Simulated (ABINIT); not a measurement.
# TePb (Fm-3m): a self-consistent loop beyond G0W0, cycle by cycle, part 2 of 4

Aim: iterate the self-energy on TePb (Fm-3m) and follow the gap from cycle to cycle.

ABINIT 10.8.3; PBE and many-body steps on it, plane waves. Known limits of the many-body steps: not at the basis limit; model gap, bands may invert with spin-orbit coupling; mesh may overstate the screening; no spin-orbit coupling; coarse k mesh.

So far. Step 4 (G0W0): The gap on the mesh goes from 0.74 eV to 0.87 eV, a correction of +0.13 eV. Step 5 (Self-consistent COHSEX, cycle 1): Against G0W0 in ABINIT (4×4×4 mesh, 132 bands, screening to 136.1 eV, Godby-Needs plasmon pole), the gap moves by +0.345 eV.

### 6. Screening, 4×4×4 mesh, 132 bands, screening to 136.1 eV

This step: RPA screening on PBE, plane waves, norm-conserving pseudopotentials.

run.abi

```
acell 3*1.0 Angstrom
rprim 
  -0.000000000000 3.231000000000 3.231000000000
  3.231000000000 0.000000000000 3.231000000000
  3.231000000000 3.231000000000 0.000000000000
ntypat 2
znucl 52 82
natom 2
typat 1 2
xred 
  0.500000000000 0.500000000000 0.500000000000
  0.000000000000 0.000000000000 0.000000000000
pp_dirpath "pseudos"
pseudos "Te.upf, Pb.upf"
ecut 39
ngkpt 4 4 4
nshiftk 1
shiftk 0 0 0
kptopt 1
chksymbreak 0
istwfk *1
occopt 1
irdwfk 1
optdriver 3
nband 132
ecuteps 5
inclvkb 2
awtr 1
symchi 1
gwcalctyp 27
nfreqre 1
nfreqim 0
mbpt_sciss 0.700 eV
nqptdm 1
qptdm 
  0 0 0
indata_prefix "in"
outdata_prefix "out"
tmpdata_prefix "tmp"
```

Started as:

```
$ OMP_NUM_THREADS=1 mpirun -n 8 abinit run.abi > log
```

The log of the run:

```text
.Version 10.8.3 of ABINIT. v10.8.2 released Aug 2026.

 Symmetries : space group Fm -3 m (#225); Bravais cF (face-center cubic)
[... echo of the input left out ...]
== DATASET  1 ==================================================================
-   mpi_nproc: 8, omp_nthreads: 1 (-1 if OMP is not activated)

--- !DatasetInfo
iteration_state: {dtset: 1, }
dimensions: {natom: 2, nkpt: 8, mband: 132, nsppol: 1, nspinor: 1, nspden: 1, mpw: 5346, }
cutoff_energies: {ecut:  39.0, pawecutdg:  -1.0, }
electrons: {nelect:   4.60000000E+01, charge:   0.00000000E+00, occopt:   1.00000000E+00, tsmear:   1.00000000E-02, }

 SCREENING: Calculation of the susceptibility and dielectric matrices

 Based on a program developped by R.W. Godby, V. Olevano, G. Onida, and L. Reining.
 Incorporated in ABINIT by V. Olevano, G.-M. Rignanese, and M. Torrent.
.Using double precision arithmetic ; gwpc =  8

[... cell and pseudopotentials left out ...]
--------------------------------------------------------------------------------

 ==== K-mesh for the wavefunctions ====
 Number of points in the irreducible wedge :     8
[... list of points left out ...]
 Together with 48 symmetry operations and time-reversal symmetry
 yields    64 points in the full Brillouin Zone.

 ==== Q-mesh for the screening function ====
 Number of points in the irreducible wedge :     8
[... list of points left out ...]
 Together with 48 symmetry operations and time-reversal symmetry
 yields    64 points in the full Brillouin Zone.

 setmesh: FFT mesh size selected  =    36x   36x   36
          total number of points  =        46656

 vcoul_init : cutoff-mode = AUXILIARY_FUNCTION
 q-points for optical limit:   1
     1)      0.000010    0.000020    0.000030

 Dielectric matrix will be calculated only for some
 selected q points provided by the user through the input variables
 nqptdm and qptdm

- screening: taking advantage of time-reversal symmetry
- Maximum band index for partially occupied states nbvw = 23
- Remaining bands to be divided among processors   nbcw = 109
- Number of bands treated by each node ~13

 rdqps: reading QP wavefunctions of the previous step
        looking for file in_QPS
 file not found, 1st iteration initialized with KS eigenelements

 screening : performing a first self-consistency
 update of the energies in W by a scissor operator
 applying a scissor operator of [eV] :   0.700

 Number of electrons calculated from density =   46.0000; Expected =   46.0000
 average of density, n =  0.101046
 r_s =    1.3319
 omega_plasma =   30.6631 [eV]

 calculating chi0 at frequencies [eV] :
  1    0.000000E+00    0.000000E+00

--------------------------------------------------------------------------------
  q-point number  1        q = ( 0.000000, 0.000000, 0.000000) [r.l.u.]
--------------------------------------------------------------------------------
[... chi0 elements left out ...]
 For q-point:  0.000010 0.000020 0.000030
  dielectric constant =  27.3811
  dielectric constant without local fields =  29.1462

  Average fulfillment of the sum rule on Im[epsilon] for q-point    1 :     66.95  [%]
[... wings left out ...]
== END DATASET(S) ==============================================================
================================================================================

 -outvars: echo values of variables after computation  --------
           etotal      0.0000000000E+00
            nband         132
             nkpt           8
          spgroup         225
 [... the other variables as echoed above ...]

 Calculation completed.
```

The job ended after 26 s (8 MPI ranks of Intel Xeon Platinum 8488C (Sapphire Rapids), shared host; peak memory 2.9 GiB; 3.3 min of CPU time).

This step gave:

```
ε∞ with local fields, on this mesh, along the program's q direction : 27.38
the same without local fields                                       : 29.15
plasma frequency                                                    : 30.66 eV
plane waves in the screening matrix                                 : 259
```

This screening uses the functional's bands under a rigid shift, the mean opening of the cycle before.

### 7. Screening, 4×4×4 mesh, 132 bands, screening to 136.1 eV

This step: RPA screening on PBE from quasiparticle energies and orbitals, plane waves, norm-conserving pseudopotentials.

Changes to run.abi since step 6:

```diff
@@ -32,6 +32,12 @@
 nfreqim 0
-mbpt_sciss 0.700 eV
-nqptdm 1
+irdqps 1
+nqptdm 7
 qptdm 
-  0 0 0
+  0.2500000000 0.0000000000 0.0000000000
+  0.5000000000 0.0000000000 0.0000000000
+  0.2500000000 0.2500000000 0.0000000000
+  0.5000000000 0.2500000000 0.0000000000
+  -0.2500000000 0.2500000000 0.0000000000
+  0.5000000000 0.5000000000 0.0000000000
+  -0.2500000000 0.5000000000 0.2500000000
 indata_prefix "in"
```

mrgscr.stdin

```
2
merged
q0_SCR
out_SCR
1
```

Started as:

```
$ OMP_NUM_THREADS=1 mpirun -n 8 abinit run.abi > log; mrgscr < mrgscr.stdin
```

The log of the run:

```text
.Version 10.8.3 of ABINIT. v10.8.2 released Aug 2026.

 Symmetries : space group Fm -3 m (#225); Bravais cF (face-center cubic)
[... echo of the input left out ...]
== DATASET  1 ==================================================================
-   mpi_nproc: 8, omp_nthreads: 1 (-1 if OMP is not activated)

--- !DatasetInfo
iteration_state: {dtset: 1, }
dimensions: {natom: 2, nkpt: 8, mband: 132, nsppol: 1, nspinor: 1, nspden: 1, mpw: 5346, }
cutoff_energies: {ecut:  39.0, pawecutdg:  -1.0, }
[...]
q-point number  1        q = ( 0.250000, 0.000000, 0.000000) [r.l.u.]
--------------------------------------------------------------------------------
[... chi0 elements left out ...]
  Average fulfillment of the sum rule on Im[epsilon] for q-point    2 :     80.90  [%]

--------------------------------------------------------------------------------
  q-point number  2        q = ( 0.500000, 0.000000, 0.000000) [r.l.u.]
--------------------------------------------------------------------------------
[... chi0 elements left out ...]
  Average fulfillment of the sum rule on Im[epsilon] for q-point    3 :     75.41  [%]

 [... 5 further q-points ...]
```

Wall time 98 s (8 MPI ranks); peak memory 2.7 GiB; 13 min of CPU time.

Numbers from this step:

* plasma frequency: 30.66 eV
* plane waves in the screening matrix: 259

This screening reads the quasiparticle levels of the cycle before.

### 8. Self-consistent COHSEX, cycle 2

The corrected levels of the last cycle go back in.

This step: self-consistent COHSEX on PBE, plane waves, norm-conserving pseudopotentials.

Changes to run.abi since step 7:

```diff
@@ -23,14 +23,10 @@
 irdwfk 1
-optdriver 3
+optdriver 4
 nband 132
-ecuteps 5
-inclvkb 2
-awtr 1
-symchi 1
 gwcalctyp 27
-nfreqre 1
-nfreqim 0
-irdqps 1
-nqptdm 7
-qptdm 
+ecutsigx 39
+symsigma 0
+nkptgw 8
+kptgw 
+  0.0000000000 0.0000000000 0.0000000000
   0.2500000000 0.0000000000 0.0000000000
@@ -42,2 +38,15 @@
   -0.2500000000 0.5000000000 0.2500000000
+bdgw 
+  19 30
+  19 30
+  19 30
+  19 30
+  19 30
+  19 30
+  19 30
+  19 30
+ecuteps 5
+irdscr 1
+irdqps 1
+rhoqpmix 0.3
 indata_prefix "in"
```

Started as:

```
$ OMP_NUM_THREADS=1 mpirun -n 8 abinit run.abi > log
```

The log of the run:

```text
.Version 10.8.3 of ABINIT. v10.8.2 released Aug 2026.

 Symmetries : space group Fm -3 m (#225); Bravais cF (face-center cubic)
[... echo of the input left out ...]
== DATASET  1 ==================================================================
-   mpi_nproc: 8, omp_nthreads: 1 (-1 if OMP is not activated)

--- !DatasetInfo
iteration_state: {dtset: 1, }
dimensions: {natom: 2, nkpt: 8, mband: 132, nsppol: 1, nspinor: 1, nspden: 1, mpw: 5346, }
cutoff_energies: {ecut:  39.0, pawecutdg:  -1.0, }
[...]
.  kptgw no:  3; Maximum DeltaE = (   0.095  -0.000) for band index: 10
[...]
.  kptgw no:  7; Maximum DeltaE = (   0.095   0.000) for band index: 10
.  kptgw no:  8; Maximum DeltaE = (   0.082  -0.000) for band index: 11

== END DATASET(S) ==============================================================
================================================================================

 -outvars: echo values of variables after computation  --------
           etotal      0.0000000000E+00
            nband         132
             nkpt           8
          spgroup         225
 [... the other variables as echoed above ...]

 Calculation completed.
```

Wall time 2.4 min (8 MPI ranks); peak memory 3.4 GiB; 19 min of CPU time.

Numbers from this step:

```yaml
quasiparticle_gap_on_the_mesh: 1.385 eV
gap_of_the_density_functional_on_the_mesh: 0.7388 eV
k_of_the_valence_top: 0.5, 0, 0
k_of_the_conduction_bottom: 0.5, 0, 0
least_direct_quasiparticle_gap_on_the_computed_points: 1.385 eV
```

Against the cycle before, the gap moves by +0.175 eV.

### 9. Screening, 4×4×4 mesh, 132 bands, screening to 136.1 eV

This step: RPA screening on PBE, plane waves, norm-conserving pseudopotentials.

run.abi

```
acell 3*1.0 Angstrom
rprim 
  -0.000000000000 3.231000000000 3.231000000000
  3.231000000000 0.000000000000 3.231000000000
  3.231000000000 3.231000000000 0.000000000000
ntypat 2
znucl 52 82
natom 2
typat 1 2
xred 
  0.500000000000 0.500000000000 0.500000000000
  0.000000000000 0.000000000000 0.000000000000
pp_dirpath "pseudos"
pseudos "Te.upf, Pb.upf"
ecut 39
ngkpt 4 4 4
nshiftk 1
shiftk 0 0 0
kptopt 1
chksymbreak 0
istwfk *1
occopt 1
irdwfk 1
optdriver 3
nband 132
ecuteps 5
inclvkb 2
awtr 1
symchi 1
gwcalctyp 27
nfreqre 1
nfreqim 0
mbpt_sciss 0.857 eV
nqptdm 1
qptdm 
  0 0 0
indata_prefix "in"
outdata_prefix "out"
tmpdata_prefix "tmp"
```

The log of the run:

```text
.Version 10.8.3 of ABINIT. v10.8.2 released Aug 2026.

 Symmetries : space group Fm -3 m (#225); Bravais cF (face-center cubic)
[... echo of the input left out ...]
== DATASET  1 ==================================================================
-   mpi_nproc: 8, omp_nthreads: 1 (-1 if OMP is not activated)

--- !DatasetInfo
iteration_state: {dtset: 1, }
dimensions: {natom: 2, nkpt: 8, mband: 132, nsppol: 1, nspinor: 1, nspden: 1, mpw: 5346, }
cutoff_energies: {ecut:  39.0, pawecutdg:  -1.0, }
[...]
[... chi0 elements left out ...]
 For q-point:  0.000010 0.000020 0.000030
  dielectric constant =  25.8051
  dielectric constant without local fields =  27.4470

  Average fulfillment of the sum rule on Im[epsilon] for q-point    1 :     67.18  [%]
[... wings left out ...]
== END DATASET(S) ==============================================================
================================================================================

 -outvars: echo values of variables after computation  --------
           etotal      0.0000000000E+00
            nband         132
             nkpt           8
          spgroup         225
 [... the other variables as echoed above ...]

 Calculation completed.
```

Run time: 19 s. Hardware: 8 MPI ranks; peak memory 2.9 GiB; 2.4 min of CPU time.

This step gave:

```yaml
eps_infinity_with_local_fields_on_this_mesh_along_the_program_s_q_direction: 25.81
the_same_without_local_fields: 27.45
plasma_frequency: 30.66 eV
plane_waves_in_the_screening_matrix: 259
```

This screening uses the functional's bands under a rigid shift, the mean opening of the cycle before.

### 10. Screening, 4×4×4 mesh, 132 bands, screening to 136.1 eV

This step: RPA screening on PBE from quasiparticle energies and orbitals, plane waves, norm-conserving pseudopotentials.

Changes to run.abi since step 9:

```diff
@@ -32,6 +32,12 @@
 nfreqim 0
-mbpt_sciss 0.857 eV
-nqptdm 1
+irdqps 1
+nqptdm 7
 qptdm 
-  0 0 0
+  0.2500000000 0.0000000000 0.0000000000
+  0.5000000000 0.0000000000 0.0000000000
+  0.2500000000 0.2500000000 0.0000000000
+  0.5000000000 0.2500000000 0.0000000000
+  -0.2500000000 0.2500000000 0.0000000000
+  0.5000000000 0.5000000000 0.0000000000
+  -0.2500000000 0.5000000000 0.2500000000
 indata_prefix "in"
```

mrgscr.stdin is that of step 7.

Started as:

```
$ OMP_NUM_THREADS=1 mpirun -n 8 abinit run.abi > log; mrgscr < mrgscr.stdin
```

The log of the run:

```text
.Version 10.8.3 of ABINIT. v10.8.2 released Aug 2026.

 Symmetries : space group Fm -3 m (#225); Bravais cF (face-center cubic)
[... echo of the input left out ...]
== DATASET  1 ==================================================================
-   mpi_nproc: 8, omp_nthreads: 1 (-1 if OMP is not activated)

--- !DatasetInfo
iteration_state: {dtset: 1, }
dimensions: {natom: 2, nkpt: 8, mband: 132, nsppol: 1, nspinor: 1, nspden: 1, mpw: 5346, }
cutoff_energies: {ecut:  39.0, pawecutdg:  -1.0, }
[...]
q-point number  1        q = ( 0.250000, 0.000000, 0.000000) [r.l.u.]
--------------------------------------------------------------------------------
[... chi0 elements left out ...]
  Average fulfillment of the sum rule on Im[epsilon] for q-point    2 :     81.23  [%]

--------------------------------------------------------------------------------
  q-point number  2        q = ( 0.500000, 0.000000, 0.000000) [r.l.u.]
--------------------------------------------------------------------------------
[... chi0 elements left out ...]
  Average fulfillment of the sum rule on Im[epsilon] for q-point    3 :     75.56  [%]

 [... 5 further q-points ...]
```

The job ended after 65 s (8 MPI ranks; peak memory 2.7 GiB; 8.6 min of CPU time).

This step gave:

```
plasma frequency                    : 30.66 eV
plane waves in the screening matrix : 259
```

This screening reads the quasiparticle levels of the cycle before.

### 11. Self-consistent COHSEX, cycle 3

This step: self-consistent COHSEX on PBE, plane waves, norm-conserving pseudopotentials.

Changes to run.abi since step 10:

```diff
@@ -23,14 +23,10 @@
 irdwfk 1
-optdriver 3
+optdriver 4
 nband 132
-ecuteps 5
-inclvkb 2
-awtr 1
-symchi 1
 gwcalctyp 27
-nfreqre 1
-nfreqim 0
-irdqps 1
-nqptdm 7
-qptdm 
+ecutsigx 39
+symsigma 0
+nkptgw 8
+kptgw 
+  0.0000000000 0.0000000000 0.0000000000
   0.2500000000 0.0000000000 0.0000000000
@@ -42,2 +38,15 @@
   -0.2500000000 0.5000000000 0.2500000000
+bdgw 
+  19 30
+  19 30
+  19 30
+  19 30
+  19 30
+  19 30
+  19 30
+  19 30
+ecuteps 5
+irdscr 1
+irdqps 1
+rhoqpmix 0.3
 indata_prefix "in"
```

Started as:

```
$ OMP_NUM_THREADS=1 mpirun -n 8 abinit run.abi > log
```

The log of the run:

```text
.Version 10.8.3 of ABINIT. v10.8.2 released Aug 2026.

 Symmetries : space group Fm -3 m (#225); Bravais cF (face-center cubic)
[... echo of the input left out ...]
== DATASET  1 ==================================================================
-   mpi_nproc: 8, omp_nthreads: 1 (-1 if OMP is not activated)

--- !DatasetInfo
iteration_state: {dtset: 1, }
dimensions: {natom: 2, nkpt: 8, mband: 132, nsppol: 1, nspinor: 1, nspden: 1, mpw: 5346, }
cutoff_energies: {ecut:  39.0, pawecutdg:  -1.0, }
[...]
.  kptgw no:  3; Maximum DeltaE = (   0.020   0.000) for band index:  2
[...]
.  kptgw no:  7; Maximum DeltaE = (   0.020   0.000) for band index:  9
.  kptgw no:  8; Maximum DeltaE = (   0.052  -0.000) for band index:  2

== END DATASET(S) ==============================================================
================================================================================

 -outvars: echo values of variables after computation  --------
           etotal      0.0000000000E+00
            nband         132
             nkpt           8
          spgroup         225
 [... the other variables as echoed above ...]

 Calculation completed.
```

Wall time 2.3 min (8 MPI ranks); peak memory 3.4 GiB.

Numbers from this step:

| Quantity | Value |
| --- | --- |
| quasiparticle gap on the mesh | 1.399 eV |
| gap of the density functional on the mesh | 0.7388 eV |
| k of the valence top | 0.5, 0, 0 |
| k of the conduction bottom | 0.5, 0, 0 |
| least direct quasiparticle gap on the computed points | 1.399 eV |

Against the cycle before, the gap moves by +0.014 eV.

### 12. Screening, 4×4×4 mesh, 132 bands, screening to 136.1 eV

This step: RPA screening on PBE, plane waves, norm-conserving pseudopotentials.

run.abi

```
acell 3*1.0 Angstrom
rprim 
  -0.000000000000 3.231000000000 3.231000000000
  3.231000000000 0.000000000000 3.231000000000
  3.231000000000 3.231000000000 0.000000000000
ntypat 2
znucl 52 82
natom 2
typat 1 2
xred 
  0.500000000000 0.500000000000 0.500000000000
  0.000000000000 0.000000000000 0.000000000000
pp_dirpath "pseudos"
pseudos "Te.upf, Pb.upf"
ecut 39
ngkpt 4 4 4
nshiftk 1
shiftk 0 0 0
kptopt 1
chksymbreak 0
istwfk *1
occopt 1
irdwfk 1
optdriver 3
nband 132
ecuteps 5
inclvkb 2
awtr 1
symchi 1
gwcalctyp 27
nfreqre 1
nfreqim 0
mbpt_sciss 0.861 eV
nqptdm 1
qptdm 
  0 0 0
indata_prefix "in"
outdata_prefix "out"
tmpdata_prefix "tmp"
```

The log of the run:

```text
.Version 10.8.3 of ABINIT. v10.8.2 released Aug 2026.

 Symmetries : space group Fm -3 m (#225); Bravais cF (face-center cubic)
[... echo of the input left out ...]
== DATASET  1 ==================================================================
-   mpi_nproc: 8, omp_nthreads: 1 (-1 if OMP is not activated)

--- !DatasetInfo
iteration_state: {dtset: 1, }
dimensions: {natom: 2, nkpt: 8, mband: 132, nsppol: 1, nspinor: 1, nspden: 1, mpw: 5346, }
cutoff_energies: {ecut:  39.0, pawecutdg:  -1.0, }
[...]
[... chi0 elements left out ...]
 For q-point:  0.000010 0.000020 0.000030
  dielectric constant =  25.7676
  dielectric constant without local fields =  27.4066

  Average fulfillment of the sum rule on Im[epsilon] for q-point    1 :     67.19  [%]
[... wings left out ...]
== END DATASET(S) ==============================================================
================================================================================

 -outvars: echo values of variables after computation  --------
           etotal      0.0000000000E+00
            nband         132
             nkpt           8
          spgroup         225
 [... the other variables as echoed above ...]

 Calculation completed.
```

It took 27 s on 8 MPI ranks; peak memory 2.8 GiB; 3.5 min of CPU time.

Numbers from this step:

| Item | Value |
| --- | --- |
| ε∞ with local fields, on this mesh, along the program's q direction | 25.77 |
| the same without local fields | 27.41 |
| plasma frequency | 30.66 eV |
| plane waves in the screening matrix | 259 |

This screening uses the functional's bands under a rigid shift, the mean opening of the cycle before.

### 13. Screening, 4×4×4 mesh, 132 bands, screening to 136.1 eV

This step: RPA screening on PBE from quasiparticle energies and orbitals, plane waves, norm-conserving pseudopotentials.

Changes to run.abi since step 12:

```diff
@@ -32,6 +32,12 @@
 nfreqim 0
-mbpt_sciss 0.861 eV
-nqptdm 1
+irdqps 1
+nqptdm 7
 qptdm 
-  0 0 0
+  0.2500000000 0.0000000000 0.0000000000
+  0.5000000000 0.0000000000 0.0000000000
+  0.2500000000 0.2500000000 0.0000000000
+  0.5000000000 0.2500000000 0.0000000000
+  -0.2500000000 0.2500000000 0.0000000000
+  0.5000000000 0.5000000000 0.0000000000
+  -0.2500000000 0.5000000000 0.2500000000
 indata_prefix "in"
```

mrgscr.stdin is that of step 10.

Started as:

```
$ OMP_NUM_THREADS=1 mpirun -n 8 abinit run.abi > log; mrgscr < mrgscr.stdin
```

The log of the run:

```text
.Version 10.8.3 of ABINIT. v10.8.2 released Aug 2026.

 Symmetries : space group Fm -3 m (#225); Bravais cF (face-center cubic)
[... echo of the input left out ...]
== DATASET  1 ==================================================================
-   mpi_nproc: 8, omp_nthreads: 1 (-1 if OMP is not activated)

--- !DatasetInfo
iteration_state: {dtset: 1, }
dimensions: {natom: 2, nkpt: 8, mband: 132, nsppol: 1, nspinor: 1, nspden: 1, mpw: 5346, }
cutoff_energies: {ecut:  39.0, pawecutdg:  -1.0, }
[...]
q-point number  1        q = ( 0.250000, 0.000000, 0.000000) [r.l.u.]
--------------------------------------------------------------------------------
[... chi0 elements left out ...]
  Average fulfillment of the sum rule on Im[epsilon] for q-point    2 :     81.29  [%]

--------------------------------------------------------------------------------
  q-point number  2        q = ( 0.500000, 0.000000, 0.000000) [r.l.u.]
--------------------------------------------------------------------------------
[... chi0 elements left out ...]
  Average fulfillment of the sum rule on Im[epsilon] for q-point    3 :     75.59  [%]

 [... 5 further q-points ...]
```

Wall time 84 s (8 MPI ranks); peak memory 2.7 GiB; 11 min of CPU time.

This step gave:

```yaml
plasma_frequency: 30.66 eV
plane_waves_in_the_screening_matrix: 259
```

This screening reads the quasiparticle levels of the cycle before.

(Part 2 of 4 ends here.)

[Paths, hosts, dates, memory and timing lines, banners, echoed tables and standing remarks are left out of the program output.]

[Logs are printed without paths, hosts, clocks, repeated set-up lines and the standing remarks that a program may print on its own settings, such as how far it seeks lower states.]

[Runs of the session that timed out or met a known fault of the program may be left out.]

[Hosts, paths, dates, database ids (printed as entryN), source tags and the programs' standing remarks are cut or masked in the printed files.]

[G0W0 gaps are taken among the corrected bands and points alone; a level outside them can change the order at an edge.]

[Where the unnamed code stands beside ABINIT at settings called matched, ABINIT's density can come from a denser mesh and the files from another edition; pairs whose starting gaps differed by over 0.03 eV were left out, so agreement reads better than it is.]
